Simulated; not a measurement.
**Collinear magnetic orders of EuMn2As2**

Wanted: the moments of EuMn2As2 and the energy of each order that was tried.

Calculated with an electronic-structure code; PBE with U = 6 eV on Eu f; plane-wave spin-polarised DFT, collinear, PAW, self-consistent single point; PAW set soft_1.

### Step 1. The structure

The structure is trigonal, space group P-3m1 (No. 164). The conventional cell has a = 4.287 Å, b = 4.287 Å, c = 7.225 Å, α = 90.00°, β = 90.00°, γ = 120.00°. Nearest to Eu lie 6 As at 3.11 Å. Nearest to Mn lie 4 As at 2.60 to 2.62 Å. Nearest to As lie 4 Mn at 2.60 to 2.62 Å and 3 Eu at 3.11 Å. Farther neighbours are not listed.

### Step 2. Run 1 (ferro +++)

The density is converged from the given moments; the state reached depends on that start.

All moments start parallel, the simplest order.

Contents of input.yaml:

```yaml
crystal:
  lattice:
    - [4.287, 0.0, 0.0]
    - [-2.1435, 3.712650906, 0.0]
    - [0.0, 0.0, 7.225]
  atoms:
    - { symbol: Eu, position: [0.0, 0.0, 0.0], spin: 7.0 }
    - { symbol: Mn, position: [0.3333333333, 0.6666666667, 0.62], spin: 3.5 }
    - { symbol: Mn, position: [0.6666666667, 0.3333333333, 0.38], spin: 3.5 }
    - { symbol: As, position: [0.3333333333, 0.6666666667, 0.26] }
    - { symbol: As, position: [0.6666666667, 0.3333333333, 0.74] }
magnetization:
  spin_polarized: true
kpoints:
  mp_grid: { grid: [8, 8, 4] }
hamiltonian:
  xc: pbe
  hubbard:
    sites: [{ species: Eu, l: f, u_eff: 6.0 }]
    projectors: ortho-atomic
  pseudopotentials: { kind: paw, paw: { folder: soft_1 } }
scf:
  occupations: { method: fermi_dirac, width: 0.05 }
  lower_state_search: "off"
checkpoint:
  write: ground.run
  compress: false
  write_wavefunctions: false
  write_every: 100000
```

Run with:

```console
$ dft run input.yaml --threads 4 --pin off --max-ram 8192MiB --backend cpu --events-out ev --progress --plain --runs-dir out
```

Then come: run 2 (antiferro q=(0,0,1/2) +−+−+−); run 3 (antiferro q=(0,1/2,0) +−+−−+); run 4 (antiferro q=(0,1/2,0) +−−++−); run 5 (antiferro q=(0,0,1/2) +−−++−); the states side by side; against a Heisenberg model. Settings of the main run: cutoff 420 eV, 8×8×4 k-mesh, Fermi-Dirac occupations, smearing width 0.05 eV, search for lower states off, start orbitals atoms, PAW set soft 1.

In doubt: couplings from runs with rigid moments are approximate, which bears on exchange couplings and what follows from them.

Q: Predict the largest site moment in that state.

Of the runs that finished, the antiferromagnetic state from the start «antiferro q=(0,0,1/2) +−−++−» lies lowest, with moments up to 6.92 μB, 15 meV a magnetic atom below the next, another antiferromagnetic state. The moments on Eu and Mn change by no more than 3 % between the orders, so they keep their size. A coupling run on the lowest state with moments reads a negative rotation (-93 meV a cell at q = (0.00, 0.10, 0.00) of its cell, a point of a coarse mesh), so another order, collinear or not, may lie lower; for orders in the ranking the self-consistent energies outweigh this reading.

| Item | Value |
| --- | --- |
| lowest state found | antiferromagnetic (started as antiferro q=(0,0,1/2) +−−++−) |
| largest site moment in that state | 6.92 μB |
| net moment a cell in that state | 0 μB |
| next state | antiferromagnetic, 14.6 meV a magnetic atom higher |

The couplings rank the orders as the self-consistent runs do; the largest miss is 49.2 meV, on an order at 221 meV.

Measured cost of this study's runs, whether or not they are used above (PBE+U, spin-polarised, EuMn2As2, cutoff 420 eV), all on 4 threads of Arm Neoverse V2, shared host:

| run | atoms | k-mesh | runs | wall time |
| --- | --- | --- | --- | --- |
| SCF | 5 | 8×8×4 | 1 | 13 s |
| SCF | 10 | 8×8×2 | 2 | 16 to 38 s each |
| SCF | 10 | 8×4×4 | 2 | 71 to 72 s each |
| SCF, exchange couplings and bands, from a saved state | 10 | 8×8×2 | 1 | 4.8 min |

Each time is that of one step. Some steps read the files of earlier runs, which need not all be listed here.

[Logs and program files are shortened in this print: banners, set-up blocks, solver, clock and traceback lines can be left out without a mark of their own.]

[Logs are printed without paths, hosts, clocks, repeated set-up lines and the standing remarks that a program may print on its own settings, such as how far it seeks lower states.]

[Hosts, paths, dates, database ids (printed as entryN), source tags and the programs' standing remarks are cut or masked in the printed files.]

[Where a cell is said to come from a database of computed structures, the database is the Materials Project.]
